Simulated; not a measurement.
**Na2H2Pd (model structure): what the settings do to the optical spectrum**

Aim: to see which settings the spectrum of Na2H2Pd (model structure) depends on, and what each costs. The structure is a model built here, which may or may not match a known phase.

Main program and level: unnamed code; DFT, PBE, plane-wave PAW, default files, scalar-relativistic, independent-particle optical response without local fields.

Report form: the programs' logs are mostly left out.

**1. Starting point**

The cell holds 5 atoms: 1 Pd, 2 Na and 2 H. Cell: a = 3.540 Å, b = 5.006 Å, c = 31.490 Å, α = 90.0°, β = 90.0°, γ = 45.0°. All Li replaced by Na in a single layer of Li2H2Pd. Vacuum lies along c. The height across the vacuum is the one that the program set for its solve, not the one typed.

**2. Relaxation**

Spectra hang on bond lengths, so the cell is first brought to its minimum.

This step: DFT, PBE, plane-wave PAW, default files, scalar-relativistic, relaxation.

Input file input.yaml:

```yaml
crystal:
  lattice:
    - [3.53967735, 0.0, 0.0]
    - [3.53967735, 3.53967735, 0.0]
    - [0.0, 0.0, 19.34437535]
  atoms:
    - { symbol: Pd, position: [0.0, 0.0, 0.5] }
    - { symbol: Na, position: [0.0, 0.5, 0.41167298] }
    - { symbol: Na, position: [0.0, 0.5, 0.58832702] }
    - { symbol: H, position: [0.0, 0.0, 0.40061882] }
    - { symbol: H, position: [0.0, 0.0, 0.59938118] }
  periodic: [true, true, false]
kpoints:
  mp_grid: { grid: [11, 11, 1] }
scf:
  occupations: { method: fermi_dirac, width: 0.05 }
hamiltonian:
  xc: pbe
  pseudopotentials: { kind: paw }
output:
  forces: true
  stress: true
relax:
  f_tol: 0.02
  max_steps: 50
  cell: {}
```

On the command line:

```console
dft run input.yaml --threads 4 --pin off --max-ram 8192MiB --backend cpu --events-out ev --progress --plain --runs-dir out
```

It took 14 s on 4 threads of Intel Xeon 6975P-C (Granite Rapids), shared host; peak memory 0.81 GiB.

With the open boundary the program solves in a cell lengthened to 31.5 Å along the normal; volumes below are of that cell.

Step by step:

```
step  energy less that of the first step (eV)  largest force component (eV/Å)  volume (Å³)
   1                                   0.0000                          1.1625       394.55
   2                                  -0.3211                          0.2103       392.73
   3                                  -0.2900                          0.4080       394.58
   4                                  -0.3404                          0.0726       393.14
   5                                  -0.3419                          0.0341       392.71
   6                                  -0.3421                          0.0031       392.46
  7*                                  -0.3419                          0.0031       392.46
```

Relaxation steps marked * repeat the geometry before them on a plane-wave basis chosen anew for their cell, so energy and pressure can jump there. Relaxation step 3 was tried and not accepted.

The run keeps the 16 symmetry operations that it works with, so distortions that break them were not tested.

```
cell as run  before  after  change
      a (Å)   3.540  3.530  -0.3 %
      b (Å)   5.006  4.993  -0.3 %
```

The atoms that moved most (Å, along periodic axes as changes of fractional coordinates times the final cell, across vacuum about the mean position):

```
atom     dx     dy      dz  length
  H5  0.000  0.000  -0.222   0.222
  H4  0.000  0.000   0.222   0.222
 Na3  0.000  0.000  -0.129   0.129
 Na2  0.000  0.000   0.129   0.129
```

The relaxation ends with a largest force component of 0.0031 eV/Å.

**3. Spectrum**

The spectrum is a sum over vertical transitions between filled and empty bands at the fixed density, so many empty bands are needed.

This step: DFT, PBE, plane-wave PAW, default files, scalar-relativistic, independent-particle optical response without local fields.

Input file input.yaml:

```yaml
crystal:
  lattice:
    - [3.5303208313, 0.0, 0.0]
    - [3.5303208313, 3.5303208313, 0.0]
    - [0.0, 0.0, 18.4]
  atoms:
    - { symbol: Pd, position: [0.0, 0.0, 0.5] }
    - { symbol: Na, position: [0.0, 0.5, 0.414150887] }
    - { symbol: Na, position: [0.0, 0.5, 0.585849113] }
    - { symbol: H, position: [0.0, 0.0, 0.4075708304] }
    - { symbol: H, position: [0.0, 0.0, 0.5924291696] }
kpoints:
  mp_grid: { grid: [14, 14, 1] }
scf:
  occupations: { method: fermi_dirac, width: 0.05 }
hamiltonian:
  xc: pbe
  pseudopotentials: { kind: paw }
output:
  optics:
    e_range: [0, 15]
    de: 0.05
    sigma: 0.1
    drude_damping: 0.1
    nscf_kmesh: { grid: [20, 20, 1] }
    bands: { spectra_wanted_up_to: 15 }
```

Elapsed: 41 s, on 4 threads; peak memory 2.5 GiB; 2.6 min of CPU time.

Read-outs, printed or worked out from the files:

| Property | Result |
| --- | --- |
| strongest absorbance peak | 5.958 eV |
| peak absorbance | 7.785 % |
| bands summed | 82 |
| spectra valid up to | 22.11 eV |
| program's estimate of the k-sum error in Im epsilon | 0.33 % |
| electrons in the f-sum | 13.28 |

The absorbance of the free sheet, E ∥ x or y has structure finer than the step of the table below, so its rows give means over 0.5 eV, whole bins alone (the curve runs from 0.3 to 15 eV). Peaks (eV: height): 1.60: 7.68, 5.95: 7.77, 7.80: 5.23, 10.50: 5.74.

Table of absorbance of the free sheet, E ∥ x or y by photon energy; means over each step:

```
photon energy (eV)  absorbance of the free sheet, E ∥ x or y (%)
               1.0                                          5.55
               1.5                                          6.61
               2.0                                          3.54
               2.5                                          2.08
               3.0                                          2.10
               3.5                                          1.85
               4.0                                          1.42
               4.5                                          1.13
               5.0                                          1.21
               5.5                                          1.35
               6.0                                          5.54
               6.5                                          3.72
               7.0                                          3.26
               7.5                                          4.46
               8.0                                          4.09
               8.5                                          3.80
               9.0                                          4.57
               9.5                                          4.82
              10.0                                          4.68
              10.5                                          5.35
              11.0                                          5.01
              11.5                                          3.75
              12.0                                          2.97
              12.5                                          2.96
              13.0                                          2.95
              13.5                                          2.99
              14.0                                          2.81
              14.5                                          2.87
```

**4. Functional PBEsol**

The cell stays as it is, so only the potential changes with the functional.

This step: DFT, PBEsol, plane-wave PAW, default files, scalar-relativistic, independent-particle optical response without local fields.

Edit input.yaml of step 3 so:

```diff
@@ -16,3 +16,3 @@
 hamiltonian:
-  xc: pbe
+  xc: pbesol
   pseudopotentials: { kind: paw }
```

Wall time 41 s (4 threads); peak memory 2.5 GiB; 2.6 min of CPU time.

Read-outs, printed or worked out from the files:

| Quantity | Value |
| --- | --- |
| strongest absorbance peak | 1.561 eV |
| peak absorbance | 7.791 % |
| spectra valid up to | 22.15 eV |
| program's estimate of the k-sum error in Im epsilon | 0.32 % |
| electrons in the f-sum | 13.35 |

The absorbance of the free sheet has structure finer than the step of the table below, so its rows give means over 0.5 eV, whole bins alone (the curve runs from 0.3 to 15 eV). Peaks (eV: height): base run 1.60: 7.68, 5.95: 7.77, 7.80: 5.23, 10.50: 5.74; functional PBEsol 1.55: 7.78, 6.00: 7.77, 7.40: 5.46, 7.80: 5.03, 10.50: 5.86.

The runs together. Table of absorbance of the free sheet by photon energy; means over each step:

```
photon energy (eV)  base run (%)  functional PBEsol (%)
               1.0          5.55                   5.60
               1.5          6.61                   6.65
               2.0          3.54                   3.24
               2.5          2.08                   1.99
               3.0          2.10                   2.11
               3.5          1.85                   1.69
               4.0          1.42                   1.43
               4.5          1.13                   1.09
               5.0          1.21                   1.19
               5.5          1.35                   1.49
               6.0          5.54                   5.59
               6.5          3.72                   3.96
               7.0          3.26                   3.46
               7.5          4.46                   4.67
               8.0          4.09                   4.04
               8.5          3.80                   3.84
               9.0          4.57                   4.58
               9.5          4.82                   4.91
              10.0          4.68                   4.69
              10.5          5.35                   5.37
              11.0          5.01                   4.98
              11.5          3.75                   3.62
              12.0          2.97                   2.93
              12.5          2.96                   2.90
              13.0          2.95                   2.91
              13.5          2.99                   3.01
              14.0          2.81                   2.85
              14.5          2.87                   2.86
```

The strongest peak, at 5.96 eV before, now lies at 1.56 eV (another peak of like height takes the lead), at about the same cost.

**5. Line width, 0.2 eV**

The broadening is typed; it stands in for lifetimes and for the finite mesh, and it sets peak heights.

This step: DFT, PBE, plane-wave PAW, default files, scalar-relativistic, independent-particle optical response without local fields.

Edit input.yaml of step 4 so:

```diff
@@ -16,3 +16,3 @@
 hamiltonian:
-  xc: pbesol
+  xc: pbe
   pseudopotentials: { kind: paw }
@@ -22,3 +22,3 @@
     de: 0.05
-    sigma: 0.1
+    sigma: 0.2
     drude_damping: 0.1
```

Wall time 39 s (4 threads); peak memory 2.5 GiB; 2.5 min of CPU time.

Read-outs, printed or worked out from the files:

| Item | Value |
| --- | --- |
| strongest absorbance peak | 1.573 eV |
| peak absorbance | 6.831 % |
| bands summed | 83 |
| spectra valid up to | 22.10 eV |
| program's estimate of the k-sum error in Im epsilon | 0.12 % |
| electrons in the f-sum | 13.38 |

The absorbance of the free sheet has structure finer than the step of the table below, so its rows give means over 0.5 eV, whole bins alone (the curve runs from 0.3 to 15 eV). Peaks (eV: height): base run 1.60: 7.68, 5.95: 7.77, 7.80: 5.23, 10.50: 5.74; line width, 0.2 eV 1.55: 6.82, 6.00: 6.13, 7.75: 4.78, 10.55: 5.45.

The runs together. Table of absorbance of the free sheet by photon energy; means over each step:

```
photon energy (eV)  base run (%)  line width, 0.2 eV (%)
               1.0          5.55                    5.50
               1.5          6.61                    6.40
               2.0          3.54                    3.78
               2.5          2.08                    2.13
               3.0          2.10                    2.08
               3.5          1.85                    1.86
               4.0          1.42                    1.44
               4.5          1.13                    1.15
               5.0          1.21                    1.21
               5.5          1.35                    1.60
               6.0          5.54                    5.23
               6.5          3.72                    3.79
               7.0          3.26                    3.34
               7.5          4.46                    4.44
               8.0          4.09                    4.09
               8.5          3.80                    3.81
               9.0          4.57                    4.54
               9.5          4.82                    4.81
              10.0          4.68                    4.71
              10.5          5.35                    5.29
              11.0          5.01                    5.00
              11.5          3.75                    3.78
              12.0          2.97                    2.99
              12.5          2.96                    2.95
              13.0          2.95                    2.95
              13.5          2.99                    2.99
              14.0          2.81                    2.82
              14.5          2.87                    2.90
```

The strongest peak, at 5.96 eV before, now lies at 1.57 eV (another peak of like height takes the lead), at about the same cost.

**6. One more variant**

In this try the input is made faulty on purpose, to show what that does.

Edit input.yaml of step 5 so:

```diff
@@ -6,3 +6,3 @@
   atoms:
-    - { symbol: Pd, position: [0.0, 0.0, 0.5] }
+    - { symbol: PDx, position: [0.0, 0.0, 0.5] }
     - { symbol: Na, position: [0.0, 0.5, 0.414150887] }
@@ -15,2 +15,3 @@
   occupations: { method: fermi_dirac, width: 0.05 }
+  max_iter: 50
 hamiltonian:
@@ -22,3 +23,3 @@
     de: 0.05
-    sigma: 0.2
+    sigma: 0.1
     drude_damping: 0.1
```

Wall time 0.02 s (4 threads); peak memory 0.026 GiB.

The run ended with an error.

The program's message: “Error: YAML parse error: error: line 7 column 17: `PDx` is not an element symbol (H … Og, case-exact)”

The change that led to it: crystal.atoms[0].symbol = "PDx".

The base run's input doesn't have this fault.

**7. Sum at the mesh points, 19×19×1**

How good is the plain sum over mesh points?

Edit input.yaml of step 6 so:

```diff
@@ -6,3 +6,3 @@
   atoms:
-    - { symbol: PDx, position: [0.0, 0.0, 0.5] }
+    - { symbol: Pd, position: [0.0, 0.0, 0.5] }
     - { symbol: Na, position: [0.0, 0.5, 0.414150887] }
@@ -15,3 +15,2 @@
   occupations: { method: fermi_dirac, width: 0.05 }
-  max_iter: 50
 hamiltonian:
@@ -25,3 +24,4 @@
     drude_damping: 0.1
-    nscf_kmesh: { grid: [20, 20, 1] }
+    nscf_kmesh: { grid: [19, 19, 1] }
+    kdotp_interpolation: "off"
     bands: { spectra_wanted_up_to: 15 }
```

Wall time 12 s (4 threads); peak memory 1.2 GiB; 46 s of CPU time.

(Part 1 of 2 ends here.)

[Logs are printed without paths, hosts, clocks, repeated set-up lines and the standing remarks that a program may print on its own settings, such as how far it seeks lower states.]

[Hosts, paths, dates, database ids (printed as entryN), source tags and the programs' standing remarks are cut or masked in the printed files.]
